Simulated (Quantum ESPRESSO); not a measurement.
## AlN (Fm-3m): interpolated phonons against the q mesh

Aim: what coarser q meshes make of the phonon bands of AlN (Fm-3m).

Calculated with Quantum ESPRESSO 7.5; DFT LDA, scalar-relativistic, plane waves, GBRV ultrasoft pseudopotentials.

## Step 1: The structure

The structure is cubic, space group Fm-3m (No. 225). The conventional cell has a = 4.069 Å, b = 4.069 Å, c = 4.069 Å, α = 90.00°, β = 90.00°, γ = 90.00°. Al has 6 N at 2.03 Å nearest. Nearest to N lie 6 Al at 2.03 Å. Farther neighbours and most contacts between anions are not listed.

## Step 2: A first look

A cheap run with smearing and empty bands tells whether the crystal has a gap, which decides between fixed occupations and smearing later on.

Input file probe.in:

```
&CONTROL
  calculation = 'scf'
  prefix      = 'x'
  outdir      = './tmp'
  pseudo_dir  = './pseudo'
  tprnfor     = .true.
  tstress     = .true.
  verbosity   = 'high'
/
&SYSTEM
  ibrav       = 0
  nat         = 2
  ntyp        = 2
  ecutwfc     = 45.0
  ecutrho     = 270.0
  occupations = 'smearing'
  smearing    = 'gaussian'
  degauss     = 0.01
/
&ELECTRONS
  conv_thr         = 1.0d-07
  mixing_beta      = 0.7
  electron_maxstep = 100
/
ATOMIC_SPECIES
 Al     26.9815  Al.upf
 N      14.0070  N.upf
CELL_PARAMETERS angstrom
    -2.034518000    0.000000000    2.034518000
     0.000000000    2.034518000    2.034518000
    -2.034518000    2.034518000    0.000000000
ATOMIC_POSITIONS crystal
 Al     0.500000000   0.500000000   0.500000000
 N      0.000000000   0.000000000   0.000000000
K_POINTS automatic
 8 8 8 0 0 0
```

Started as:

```bash
$ OMP_NUM_THREADS=1 mpirun -n 2 pw.x -nk 2 -in probe.in > probe.out
```

Log:

```text
[banners, grids, parts of the stress and lines that vanish by symmetry left out]
Program PWSCF v.7.5
     Message from routine setup:
     using ibrav=0 with symmetry is DISCOURAGED, use correct ibrav instead
[...]
kinetic-energy cutoff     =      45.0000  Ry
     charge density cutoff     =     270.0000  Ry
     scf convergence threshold =      1.0E-07
[...]
Exchange-correlation= SLA  PZ   NOGX NOGC
                           (   1   1   0   0   0   0   0)
[...]
48 Sym. Ops., with inversion, found
[...]
(     0          1          0      )
                  (     0          0          1      )
[...]
(  0.0000000  1.0000000  0.0000000 )
                  ( -0.0000000 -0.0000000  1.0000000 )
[...]
(     1          0         -1      )
                  (     0          0         -1      )
[...]
( -0.0000000 -1.0000000 -0.0000000 )
[...]
(     0          1         -1      )
                  (     0          1          0      )
[...]
( -1.0000000  0.0000000  0.0000000 )
                  (  0.0000000  1.0000000 -0.0000000 )
[...]
number of k points=    29  Gaussian smearing, width (Ry)=  0.0100
[...]
End of self-consistent calculation
[...]
the Fermi energy is    12.5330 ev
!    total energy              =     -27.00648385 Ry
[...]
convergence has been achieved in   7 iterations
[...]
atom    1 type  1   force =    -0.00000000   -0.00000000    0.00000000
     atom    2 type  2   force =    -0.00000000   -0.00000000   -0.00000000
[...]
Total force =     0.000000     Total SCF correction =     0.000000
[...]
total   stress  (Ry/bohr**3)                   (kbar)     P=      -98.05
[...]
XML data file, charge density, pseudopotentials, collected wavefunctions

   JOB DONE.
```

Run time: 2 s. Hardware: 2 MPI ranks of Intel Xeon 6975P-C (Granite Rapids), shared host.

This step gave:

| Quantity | Value |
| --- | --- |
| volume per atom | 8.421 Å³ |
| pressure | -9.805 GPa |
| gap on the k-mesh | 4.209 eV |

A gap of 4.2 eV opens on this mesh, so the crystal is taken as an insulator; the start stands at -9.8 GPa.

## Step 3: Relaxing the cell and atoms

Frequencies change by per cents with a per cent of volume, so the structure is first brought to rest at this level of theory.

Input file relax.in:

```
&CONTROL
  calculation   = 'vc-relax'
  prefix        = 'x'
  outdir        = './tmp'
  pseudo_dir    = './pseudo'
  tprnfor       = .true.
  tstress       = .true.
  forc_conv_thr = 2.0d-05
  etot_conv_thr = 1.0d-07
  nstep         = 40
/
&SYSTEM
  ibrav       = 0
  nat         = 2
  ntyp        = 2
  ecutwfc     = 45.0
  ecutrho     = 270.0
  occupations = 'fixed'
  nbnd        = 6
/
&ELECTRONS
  conv_thr         = 1.0d-11
  mixing_beta      = 0.7
  electron_maxstep = 100
/
&IONS
/
&CELL
  press_conv_thr = 0.1
/
ATOMIC_SPECIES
 Al     26.9815  Al.upf
 N      14.0070  N.upf
CELL_PARAMETERS angstrom
    -2.034518000    0.000000000    2.034518000
     0.000000000    2.034518000    2.034518000
    -2.034518000    2.034518000    0.000000000
ATOMIC_POSITIONS crystal
 Al     0.500000000   0.500000000   0.500000000
 N      0.000000000   0.000000000   0.000000000
K_POINTS automatic
 8 8 8 0 0 0
```

Started as:

```bash
$ OMP_NUM_THREADS=1 mpirun -n 2 pw.x -nk 2 -in relax.in > relax.out
```

Log:

```text
[banners, grids, parts of the stress and lines that vanish by symmetry left out]
[banner, memory and clock lines left out]
Program PWSCF v.7.5

[...]
kinetic-energy cutoff     =      45.0000  Ry
     charge density cutoff     =     270.0000  Ry
     scf convergence threshold =      1.0E-11
[...]
energy convergence thresh.=      1.0E-07
     force convergence thresh. =      2.0E-05
     press convergence thresh. =      1.0E-01
     Exchange-correlation= SLA  PZ   NOGX NOGC
                           (   1   1   0   0   0   0   0)
[...]
48 Sym. Ops., with inversion, found
[...]
number of k points=    29
[...]
End of self-consistent calculation
[...]
highest occupied, lowest unoccupied level (ev):    10.6215   14.8316
!    total energy              =     -27.00648388 Ry
[...]
convergence has been achieved in  10 iterations
[...]
atom    1 type  1   force =    -0.00000000    0.00000000   -0.00000000
     atom    2 type  2   force =    -0.00000000   -0.00000000   -0.00000000
     Total force =     0.000000     Total SCF correction =     0.000000
[...]
total   stress  (Ry/bohr**3)                   (kbar)     P=      -97.42
[...]
number of bfgs steps    =   0
[...]
CELL_PARAMETERS (angstrom)
[...]
ATOMIC_POSITIONS (crystal)
Al               0.5000000000        0.5000000000        0.5000000000
N                0.0000000000       -0.0000000000        0.0000000000
[...]
New effective cutoffs (rho, wfc):  278.91   46.51
[...]
End of self-consistent calculation
[...]
highest occupied, lowest unoccupied level (ev):    11.3333   16.0172
!    total energy              =     -27.00778470 Ry
[...]
convergence has been achieved in   7 iterations
[...]
atom    1 type  1   force =    -0.00000000   -0.00000000    0.00000000
     atom    2 type  2   force =     0.00000000    0.00000000   -0.00000000
     Total force =     0.000000     Total SCF correction =     0.000000
[...]
total   stress  (Ry/bohr**3)                   (kbar)     P=       33.53
[...]
number of bfgs steps    =   1
[...]
CELL_PARAMETERS (angstrom)
[...]
ATOMIC_POSITIONS (crystal)
Al               0.5000000000        0.5000000000        0.5000000000
N               -0.0000000000        0.0000000000        0.0000000000
[...]
New effective cutoffs (rho, wfc):  276.58   46.12
[...]
End of self-consistent calculation
[...]
highest occupied, lowest unoccupied level (ev):    11.1515   15.7144
!    total energy              =     -27.00793610 Ry
[...]
convergence has been achieved in   8 iterations
[...]
atom    1 type  1   force =     0.00000000    0.00000000    0.00000000
     atom    2 type  2   force =     0.00000000    0.00000000    0.00000000
     Total force =     0.000000     Total SCF correction =     0.000000
[...]
total   stress  (Ry/bohr**3)                   (kbar)     P=       -1.91
[...]
number of bfgs steps    =   2
[...]
CELL_PARAMETERS (angstrom)
[...]
ATOMIC_POSITIONS (crystal)
[...]
New effective cutoffs (rho, wfc):  276.70   46.15
[...]
End of self-consistent calculation
[...]
highest occupied, lowest unoccupied level (ev):    11.1613   15.7307
!    total energy              =     -27.00793659 Ry
[...]
convergence has been achieved in   7 iterations
[...]
atom    1 type  1   force =    -0.00000000   -0.00000000   -0.00000000
     atom    2 type  2   force =     0.00000000    0.00000000    0.00000000
     Total force =     0.000000     Total SCF correction =     0.000000
[...]
total   stress  (Ry/bohr**3)                   (kbar)     P=       -0.03
[...]
number of bfgs steps    =   3
[...]
small trust_radius: resetting bfgs history
[...]
CELL_PARAMETERS (angstrom)
[...]
ATOMIC_POSITIONS (crystal)
[...]
New effective cutoffs (rho, wfc):  276.71   46.15
[...]
End of self-consistent calculation
[...]
highest occupied, lowest unoccupied level (ev):    11.1616   15.7311
!    total energy              =     -27.00793659 Ry
[...]
convergence has been achieved in   4 iterations
[...]
atom    1 type  1   force =    -0.00000000   -0.00000000    0.00000000
     atom    2 type  2   force =     0.00000000    0.00000000   -0.00000000
     Total force =     0.000000     Total SCF correction =     0.000000
[...]
total   stress  (Ry/bohr**3)                   (kbar)     P=        0.02
[...]
bfgs converged in   5 scf cycles and   4 bfgs steps
[...]
End of BFGS Geometry Optimization
     Final enthalpy           =     -27.0079365945 Ry
     File ./tmp/x.bfgs deleted, as requested
[...]
CELL_PARAMETERS (angstrom)
[...]
ATOMIC_POSITIONS (crystal)
Al               0.5000000000        0.5000000000        0.5000000000
N               -0.0000000000        0.0000000000        0.0000000000
[...]
Final scf calculation at the relaxed structure.
[...]
kinetic-energy cutoff     =      45.0000  Ry
     charge density cutoff     =     270.0000  Ry
     scf convergence threshold =      1.0E-13
[...]
press convergence thresh. =      1.0E-01
     Exchange-correlation= SLA  PZ   NOGX NOGC
                           (   1   1   0   0   0   0   0)
[...]
48 Sym. Ops., with inversion, found
[...]
number of k points=    29
[...]
c_bands:  1 eigenvalues not converged
     c_bands:  1 eigenvalues not converged
[...]
End of self-consistent calculation
[...]
highest occupied, lowest unoccupied level (ev):    11.1617   15.7312
!    total energy              =     -27.00791480 Ry
[...]
convergence has been achieved in  20 iterations
[...]
atom    1 type  1   force =     0.00000000    0.00000000   -0.00000000
     atom    2 type  2   force =     0.00000000   -0.00000000    0.00000000
     Total force =     0.000000     Total SCF correction =     0.000000
[...]
total   stress  (Ry/bohr**3)                   (kbar)     P=        0.33
[...]
XML data file, charge density, pseudopotentials, collected wavefunctions
```

It took 5.9 s on 2 MPI ranks; 11 s of CPU time.

The steps of the relaxation:

```csv
step,energy less that of the first step (eV),largest force (eV/Å),pressure (GPa),volume (Å³)
1,0.0000,0.0000,-9.74,16.84
2,-0.0177,0.0000,3.35,16.02
3,-0.0198,0.0000,-0.19,16.22
4,-0.0198,0.0000,0.00,16.21
5,-0.0198,0.0000,0.00,16.21
6,-0.0195,0.0000,0.03,16.21
```

```csv
"conventional cell, symmetrised",before,after,change
a (Å),4.069,4.018,-1.3 %
b (Å),4.069,4.018,-1.3 %
c (Å),4.069,4.018,-1.3 %
volume (Å³/atom),8.42,8.11,-3.7 %
```

Final coordinates:

```
Al N
1.0
    -2.00878    0.00000    2.00878
     0.00000    2.00878    2.00878
    -2.00878    2.00878    0.00000
Al N
1 1
Direct
  0.50000 0.50000 0.50000
  0.00000 0.00000 0.00000
```

The last row of the table of steps is pw.x's closing run on a basis chosen anew for the final cell, so its energy can jump.

This step gave:

```yaml
volume_per_atom: 8.106 Å³
pressure: 0.033 GPa
gap_on_the_k_mesh: 4.569 eV
```

The volume changes by -3.7 % from the cell with which this run began.

## Step 4: Self-consistent run for the response

Perturbation theory inherits every error of the wavefunctions, so the threshold is set near the limit of the arithmetic. With a gap, occupations are fixed, which also allows the response to an electric field.

Input file scf.in:

```
&CONTROL
  calculation = 'scf'
  prefix      = 'x'
  outdir      = './tmp'
  pseudo_dir  = './pseudo'
  tprnfor     = .true.
  tstress     = .true.
/
&SYSTEM
  ibrav       = 0
  nat         = 2
  ntyp        = 2
  ecutwfc     = 45.0
  ecutrho     = 270.0
  occupations = 'fixed'
  nbnd        = 6
/
&ELECTRONS
  conv_thr         = 1.0d-12
  mixing_beta      = 0.7
  electron_maxstep = 100
/
ATOMIC_SPECIES
 Al     26.9815  Al.upf
 N      14.0070  N.upf
CELL_PARAMETERS angstrom
    -2.008779936    0.000000000    2.008779936
     0.000000000    2.008779936    2.008779936
    -2.008779936    2.008779936    0.000000000
ATOMIC_POSITIONS crystal
 Al     0.500000000   0.500000000   0.500000000
 N      0.000000000   0.000000000   0.000000000
K_POINTS automatic
 8 8 8 0 0 0
```

Started as:

```bash
$ OMP_NUM_THREADS=1 mpirun -n 2 pw.x -nk 2 -in scf.in > scf.out
```

Log:

```text
[banners, grids, parts of the stress and lines that vanish by symmetry left out]
[banner, memory and clock lines left out]
Program PWSCF v.7.5

[...]
kinetic-energy cutoff     =      45.0000  Ry
     charge density cutoff     =     270.0000  Ry
     scf convergence threshold =      1.0E-12
[...]
Exchange-correlation= SLA  PZ   NOGX NOGC
                           (   1   1   0   0   0   0   0)
[...]
48 Sym. Ops., with inversion, found
[...]
number of k points=    29
[...]
End of self-consistent calculation
[...]
highest occupied, lowest unoccupied level (ev):    11.1617   15.7312
!    total energy              =     -27.00791480 Ry
[...]
convergence has been achieved in  11 iterations
[...]
atom    1 type  1   force =     0.00000000    0.00000000   -0.00000000
     atom    2 type  2   force =    -0.00000000   -0.00000000   -0.00000000
     Total force =     0.000000     Total SCF correction =     0.000000
[...]
total   stress  (Ry/bohr**3)                   (kbar)     P=        0.33
[...]
XML data file, charge density, pseudopotentials, collected wavefunctions
```

The job ended after 2.1 s (2 MPI ranks; 3.7 s of CPU time).

The cell stands at 0.033 GPa, close enough for phonons.

(Continued in part 2 of 4.)

[Host names and launcher messages were left out of these logs when they were recorded.]

[Logs are printed without paths, hosts, clocks, repeated set-up lines and the standing remarks that a program may print on its own settings, such as how far it seeks lower states.]

[Hosts, paths, dates, database ids (printed as entryN), source tags and the programs' standing remarks are cut or masked in the printed files.]
